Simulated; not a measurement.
# ZnO (P6_3mc): Ga_Zn, q = −1, part 2 of 2

One charge state (−1) of a substitutional impurity in ZnO (P6_3mc), run in a cell of 72 host atoms with 1 Zn taken out and 1 Ga put in.

Plane-wave PAW DFT, r2SCAN; relaxation and single points of a defect supercell at fixed charge in a uniform background.

So far: The starting structure; Geometry, r2SCAN.

## Step 3: Single point

Level of this step: plane-wave PAW DFT, r2SCAN; single point of a charged defect supercell on the structure relaxed with r2SCAN; PAW set soft_1.

Defect states can disperse in a cell of this size, so the energy is taken again at a 2×2×2 shifted mesh, on the relaxed structure. This run also reports how far each state near the gap is spread, and the spin density at the nuclei.

The sampling is now a 2×2×2 shifted mesh.

Input file qm1_M2.point/input.yaml:

```yaml
crystal:
  checkpoint: "../qm1_M2.relax.run"
  host: checkpoint
total_charge: -1
basis:
  ecutwfc: 500
  xc_grid: 2
hamiltonian:
  xc: r2scan
  pseudopotentials: { kind: paw, paw: { folder: soft_1 } }
kpoints:
  mp_grid: { grid: [2, 2, 2], shift: [0.5, 0.5, 0.5] }
magnetization:
  spin_polarized: true
  initial_magnetization: 2
  spin_locking: { lock_magnetization: hard }
scf:
  occupations: { method: fermi_dirac, width: 0.01 }
  max_iter: 80
output:
  forces: true
  eigenvalues: true
  charged_corrections:
    epsilon: [5.3, 5.3, 5.34]
    static_epsilon: [10.07, 10.07, 10.93]
    defect_position: [0.444444, 0.555556, 0.500209]
  eigenstates: { localisation: true }
  populations: true
  efg: {}
checkpoint:
  read: "../qm1_M2.relax.run"
  write: "../qm1_M2.point.run"
  compress: false
  write_wavefunctions: false
  write_every: 100000
```

On the command line:

```sh
> dft run input.yaml --threads 4 --pin off --max-ram 15073MiB --backend cpu --events-out ev --progress --plain --runs-dir out
```

Numbers of over 12 decimals in the logs are rounded to 6 here.

Output:

```text
[...]
crystal.checkpoint: the structure is that of <dir>, a `relax` run, at its step 6: its result, under r2scan at a charge of -1 e; 72 atoms read, 0 with a starting moment; crystal.structure_sha256 for this input is
[...]
Crystal: 72 atoms, lattice volume = 850.248 Å³
Basis set: ecut = 500 eV, 21561 PW (Γ), exchange–correlation on 144×144×160 points (8 copies of the dense FFT grid, shifted against one another)
Bands: 398, of which v1, the nominal top of the filled ones, is band 325 counted from 1 (324 counted from 0)
Symmetry: 1 space group operations
[...]
k-points: 4 of 8 (time reversal used)
[...]
Stability of the state it starts from, as read at its close in the collinear treatment: not read, because the mixer in use, unlike msr1, does not test its closes by its own steps (another_mixer); its run was given moments
Starting moments: Σ|m| = 2 μB on 72 of 72 sites; this step starts from the density that it was given
[...]
SCF iter  12: F=-140672.012040 eV  HF=-140672.012040 eV  |F-HF|=4.37e-9  |Δ(HF+E_count)|=   6.32e-9  Δρ=7.00e-7 (↑7.00e-7 ↓6.64e-7)  dr2=1.10e-8  dr2_τ=6.19e-11  dr2_m=1.14e-10  M=2.000 μB ∫|m|=2.070 μB  ethr=4.66e-12  ⟨swp⟩=3.0  Hψ=7777  notcnv=0
SCF 1 converged in 12 iterations: F = -140672.012040 eV  dr2 = 1.10e-8
[...]
this state was not tested for a lower state beside it, because the mixer in use, unlike msr1, does not test its closes by its own steps (another_mixer; see scf.mixing.algorithm and scf.lower_state_search)
SCF converged after 12 iterations
Magnetization: 2.0000 μB (326.0000 up, 324.0000 down)
Absolute magnetization: 2.0879 μB (∫|ρ↑−ρ↓|, with the PAW one-centre terms)
[...]
Per-site moments (μB) at R_I (Å): [(0.00312881, 0.811101), (0.00415543, 0.811636), (0.021620, 0.807156), [... 69 left out ...]
Free energy (F): -140672.012040 eV
[...]
Internal energy: -140672.011999 eV  (E = F + TS)
E sigma→0 (E₀):  -140672.012020 eV
Entropy (-TS):   -0.000041 eV (-0.001 meV/atom)
Fermi energy:    9.585455 (↑ 10.322266, ↓ 7.910623) eV
[...]
--- Forces (eV/Å), atoms counted from 1 ---
  atom   1  Zn     0.04552307    -0.02522767    -0.01590000
  atom   2  Zn     0.03989405    -0.00453759    -0.01835578
  [... 8 atoms left out ...]
  atom  11  O      0.03839804    -0.00106268     0.01817065
  [... 1 atom left out ...]
  atom  13  Zn    -0.04248042     0.00661583     0.03671867
  [... 19 atoms left out ...]
  atom  33  Zn     0.03480800    -0.00800561    -0.02100450
  [... 1 atom left out ...]
  atom  35  O     -0.11443859     0.05137307     0.02761658
  atom  36  O     -0.01642181     0.00371077     0.03265651
  [... 1 atom left out ...]
  atom  38  Ga     0.04054471    -0.00897770    -0.00001467
  [... 1 atom left out ...]
  atom  40  O     -0.01220597     0.01999726    -0.08690717
  atom  41  Zn    -0.02907422     0.00785963    -0.02375053
  [... 1 atom left out ...]
  atom  43  O      0.01485359    -0.03302081     0.03307616
  [... 1 atom left out ...]
  atom  45  Zn    -0.03491806     0.02873373     0.02411239
  [... 27 atoms left out ...]
  max |Σ_I F_I| component: 8.32e-3 eV/Å
--- PAW observables at the nuclei: V_zz in 10²¹ V/m², potentials from the cell's mean, atoms counted from 1 ---
  [... 20 lines on atoms farther from the defect left out ...]
  atom  11  O  V_zz =    +3.438470   η = 0.1787   by run symmetry: allowed
            electrostatic potential = -623.549275 V   contact ρ = 2156.651259 e/Å³   contact ρ_s (e/Å³): all electrons +1.439140, valence +1.412796
  [... 2 lines on atoms farther from the defect left out ...]
  atom  13  Zn V_zz =    +2.323827   η = 0.2677   by run symmetry: allowed
[...]
atom  33  Zn V_zz =    +3.270337   η = 0.0742   by run symmetry: allowed
[...]
atom  35  O  V_zz =    +3.313117   η = 0.1298   by run symmetry: allowed
[...]
atom  36  O  V_zz =    +0.283596   η = 0.5686   by run symmetry: allowed
[...]
atom  38  Ga V_zz =    +0.509853   η = 0.2689   by run symmetry: allowed
[...]
atom  40  O  V_zz =    +3.177460   η = 0.1063   by run symmetry: allowed
[...]
atom  41  Zn V_zz =    +3.182777   η = 0.1411   by run symmetry: allowed
[...]
atom  43  O  V_zz =    +3.423436   η = 0.1702   by run symmetry: allowed
[...]
atom  45  Zn V_zz =    +2.338463   η = 0.2357   by run symmetry: allowed
[...]
F Makov-Payne    = n/a  (the rows are of the electrons' constant alone; dft place-levels tells what screens the charge)
[...]
--- Band table (eV; the first three rows and the last of 8) ---
[...]
[... further k-points left out ...]
--- Löwdin populations: 72 sites ---
  site symbol       q [e]    m [muB]
     0     Zn     10.5461     0.0278
     1     Zn     10.5566     0.0367
  [... 8 atoms left out ...]
    10      O      7.1045     0.0270
  [... 1 atom left out ...]
    12     Zn     10.5541     0.0418
  [... 19 atoms left out ...]
    32     Zn     10.5431     0.0308
  [... 1 atom left out ...]
    34      O      7.1056     0.0251
    35      O      7.3192     0.0241
  [... 1 atom left out ...]
    37     Ga     12.1509     0.0755
  [... 1 atom left out ...]
    39      O      7.1075     0.0264
    40     Zn     10.5530     0.0406
  [... 1 atom left out ...]
    42      O      7.1045     0.0269
  [... 1 atom left out ...]
    44     Zn     10.5556     0.0428
  [... 27 atoms left out ...]
  spilling = 0.009049 (of n_electrons = 650.000000)
```

Run time: 7.9 min. Hardware: 4 threads of Arm Neoverse V2, shared host; peak memory 8.3 GiB; 29 min of CPU time.

Reading the cycles: dr2 is the Hartree energy of the density residual (eV), the measure of convergence; HF is the Harris–Foulkes estimate of the energy, which meets the free energy F at convergence.

Under r2SCAN at a 2×2×2 shifted mesh the largest force component on this structure is 0.11 eV/Å, so it isn't at rest in these settings.

From eigenstates.tsv, first k-point; energies on the run's zero. The participation number counts the atoms that a state is spread over, of 72; bands count from 0.

| spin | band | energy (eV) | occupation | participation | largest share on | share |
| --- | --- | --- | --- | --- | --- | --- |
| down | 318 | 6.485 | 1.00 | 50.9 | O4 | 0.04 |
| down | 319 | 6.547 | 1.00 | 52.1 | O47 | 0.04 |
| down | 320 | 6.551 | 1.00 | 47.6 | O63 | 0.04 |
| down | 321 | 6.564 | 1.00 | 50.9 | O39 | 0.05 |
| down | 322 | 6.693 | 1.00 | 55.7 | O20 | 0.03 |
| down | 323 | 6.776 | 1.00 | 52.1 | O71 | 0.04 |
| down | 324 | 9.520 | 0.00 | 70.4 | O35 | 0.02 |
| down | 325 | 10.349 | 0.00 | 57.1 | Ga38 | 0.03 |
| down | 326 | 10.464 | 0.00 | 59.4 | O59 | 0.02 |
| down | 327 | 10.693 | 0.00 | 69.6 | O39 | 0.02 |
| down | 328 | 11.278 | 0.00 | 55.9 | O55 | 0.03 |
| up | 320 | 6.514 | 1.00 | 47.8 | O63 | 0.04 |
| up | 321 | 6.531 | 1.00 | 50.9 | O39 | 0.05 |
| up | 322 | 6.654 | 1.00 | 55.8 | O20 | 0.03 |
| up | 323 | 6.740 | 1.00 | 51.9 | O71 | 0.04 |
| up | 324 | 9.434 | 1.00 | 70.0 | Ga38 | 0.02 |
| up | 325 | 10.245 | 1.00 | 56.5 | Ga38 | 0.03 |
| up | 326 | 10.399 | 0.00 | 59.6 | O59 | 0.02 |
| up | 327 | 10.609 | 0.00 | 69.2 | O39 | 0.02 |
| up | 328 | 11.180 | 0.00 | 55.7 | O55 | 0.03 |
| up | 329 | 11.328 | 0.00 | 58.0 | O23 | 0.03 |
| up | 330 | 12.098 | 0.00 | 61.6 | Ga38 | 0.04 |

Under r2SCAN at the first k-point of a 2×2×2 shifted mesh, the highest filled state is spin up, spread over 57 of 72 atoms, and the lowest empty one, 0.73 eV below it, is spin down, spread over 70 of 72 atoms.

Löwdin populations of the atoms near the centre, and their excess over far atoms of the same element, which can also hold differences between inequivalent host sites (the log counts sites from 0):

| atom | distance from the centre (Å) | electrons | excess |
| --- | --- | --- | --- |
| Ga38 | 0.01 | 12.151 | - |
| O43 | 1.87 | 7.104 | -0.220 |
| O11 | 1.88 | 7.105 | -0.220 |
| O40 | 1.88 | 7.108 | -0.217 |
| O35 | 1.89 | 7.106 | -0.219 |
| Zn45 | 3.22 | 10.556 | 0.008 |
| Zn13 | 3.22 | 10.554 | 0.006 |
| Zn33 | 3.22 | 10.543 | -0.005 |

The atoms' spheres hold 0.91 of the 2 μB, none over 0.03 μB.

Contact couplings A = (2/3) μ0 ge μB gN μN ρs / (2S h), for each element's most abundant magnetic isotope:

| atom | isotope | distance from the centre (Å) | contact spin density (e/Å³) | A (MHz) |
| --- | --- | --- | --- | --- |
| Ga38 | 69Ga | 0.01 | 3.98 | 316.9 |
| O11 | 17O | 1.88 | 1.44 | -64.6 |
| O43 | 17O | 1.87 | 1.41 | -63.5 |
| O40 | 17O | 1.88 | 1.37 | -61.3 |
| O51 | 17O | 4.97 | 1.14 | -51.0 |
| O35 | 17O | 1.89 | 1.11 | -49.8 |
| O72 | 17O | 3.78 | 1.01 | -45.2 |
| O8 | 17O | 3.79 | 0.992 | -44.5 |
| O4 | 17O | 4.58 | 0.990 | -44.4 |
| O68 | 17O | 4.56 | 0.976 | -43.9 |

From the caveats of place-levels on the r2SCAN run of this state at a 2×2×2 shifted mesh, each cut to its opening words:

- charge −1 (2 μB): it parts from the run at its places by a charge that spreads by about 3.6 Å along one vector (1.5 Å or more is wide), by its potential at epsilon [5.3, 5.3, [...]
- charge −1 (2 μB): its alignment with the host at atomic sites is doubtful: the mean over the far sites moves by -0.0792 eV from their farther parts to their nearer, more than [...]
- charge −1 (2 μB): its displacements don't fall off away from the defect: farther atoms stand 0.011 Å off the host's places
- charge −1 (2 μB): its moments are held at its close (magnetization.spin_locking), by a field of 0.661 eV a Bohr magneton, and its energy and levels are of the state that this [...]
- charge −1 (2 μB): flagged: stability check not made

## Step 4: Summary of results

```json
{
  "charge": "−1",
  "total moment": "2.00 μB, locked in the input",
  "energy over the lowest state of this charge, uncorrected": "1.06 eV",
  "energy gained in the first finished relaxation of this state as set up": "1.36 eV, from the randomly displaced start",
  "largest displacement from the ideal sites": "0.10 Å",
  "neighbours of Ga38": "O 1.88, O 1.88, O 1.88, O 1.88, Zn 3.22, Zn 3.22, Zn 3.22, Zn 3.23, Zn 3.23, O 3.23, Zn 3.23, Zn 3.24, Zn 3.25, Zn 3.25 Å",
  "move of Ga38 off its site": "0.00 Å",
  "highest filled state at the first k-point": "spin up, spread over 57 of 72 atoms",
  "lowest empty state at the first k-point": "0.73 eV below it, spin down, spread over 70 of 72 atoms"
}
```

What this shows: At charge −1 the cell relaxes by 1.36 eV from its start (a figure that depends in part on that start) in its first finished relaxation; after the last one (r2SCAN) atoms stand up to 0.10 Å from the ideal sites; at the first k-point the highest filled state is spread over 57 of 72 atoms and the lowest empty one lies 0.73 eV below it. place-levels (r2SCAN) holds charge −1 at 0 μB (lowest) and 2 μB (1.06 eV over the lowest), and puts (0/−1) at 1.26 eV (with band filling) above the valence top, with a gap of 1.23 eV. Another run of this charge, with another spin or start, lies 1.06 eV lower under r2SCAN at a 2×2×2 shifted mesh, so this is not the ground state. The energy fell by 1.365 eV from the randomly displaced start; against the sites as typed, O40 ends farthest off, by 0.10 Å, once the mean shift is taken out. Under r2SCAN the spin or a carrier reads as spread out; as far as it is, those hyperfine couplings shrink as the cell grows and aren't those of a centre alone. What this leaves open: r2SCAN makes the gap too small and tends to spread out bound carriers; force components of up to 0.11 eV/Å remain in a run at the final settings.

[Logs are printed without paths, hosts, clocks, repeated set-up lines and the standing remarks that a program may print on its own settings, such as how far it seeks lower states.]

[Hosts, paths, dates, database ids (printed as entryN), source tags and the programs' standing remarks are cut or masked in the printed files.]

[A defect's name tells the site on which it was built; relaxed atoms can leave that site.]

[For some hosts the program warned that the k-mesh of the response run may be too coarse for force constants and the static dielectric constant; such warnings are not shown here.]
